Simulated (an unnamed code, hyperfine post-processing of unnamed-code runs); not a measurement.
# A contact shift by hand: 7Li in Li3MnPCO7

A spin-polarised calculation (DFT, r2SCAN, plane-wave PAW, default files (PAW set soft_2), collinear spin, scalar-relativistic; the unnamed code) with all Mn moments parallel (S = 2.5 each) puts a spin density ρ↑ − ρ↓ of 0.005652 e/Å³, counted along the moments, at one Li nucleus (3 Mn through links of 129° (2) and 148° (1)). Take g = 2, spin-only moments and Θ = 0 K (a pure Curie law); γ/2π of 7Li is 16.5483 MHz/T.

**Task.** Find the contact field, the hyperfine constant and the contact shift at 298 K and 270 K, supposing that the crystal is a paramagnet with these local moments at both.

1. A spin density ρ_s carries a moment density μB ρ_s, and the contact field is B_c = (2μ₀/3) μB ρ_s. For 1 e/Å³ that is 7.769 T, so B_c = 0.04391 T.

2. With H = A S·I summed over the ions, A = γB_c/(2πS) = 16.5483 × 0.04391 / 2.5 = 0.291 MHz.

3. In a field B0 the paramagnet reaches only a fraction of saturation, M/M_sat = g μB (S + 1) B0 / [3 k_B (T − Θ)]. At 298 K this is 5.2595e-03 per tesla, or 2.47 % at 4.7 T.

4. The shift is that fraction of B_c over B0, so B0 drops out: δ = 0.04391 × 5.2595e-03 × 10⁶ = 231 ppm at 298 K.

5. At 270 K it scales by (298 − Θ)/(270 − Θ) = 1.104, to 255 ppm.

6. The sign says that the spin at the nucleus is parallel to the Mn moments, as where half-filled orbitals delocalise onto the site. Over this level and the 2 others of the session's ladder with the same moment and an open gap (any hybrids aside), the field runs from 0.0385 to 0.0474 T. Orbital and pseudocontact parts are not included.

Measured cost: 1.8 min on 4 threads of Arm Neoverse V1, shared host (unnamed code, SCF and fields at the nuclei, r2SCAN, spin-polarised, Li3MnPCO7, 26 atoms, k-mesh 5×4×3, cutoff 500 eV).

[Hosts, paths, dates, database ids (printed as entryN), source tags and the programs' standing remarks are cut or masked in the printed files.]
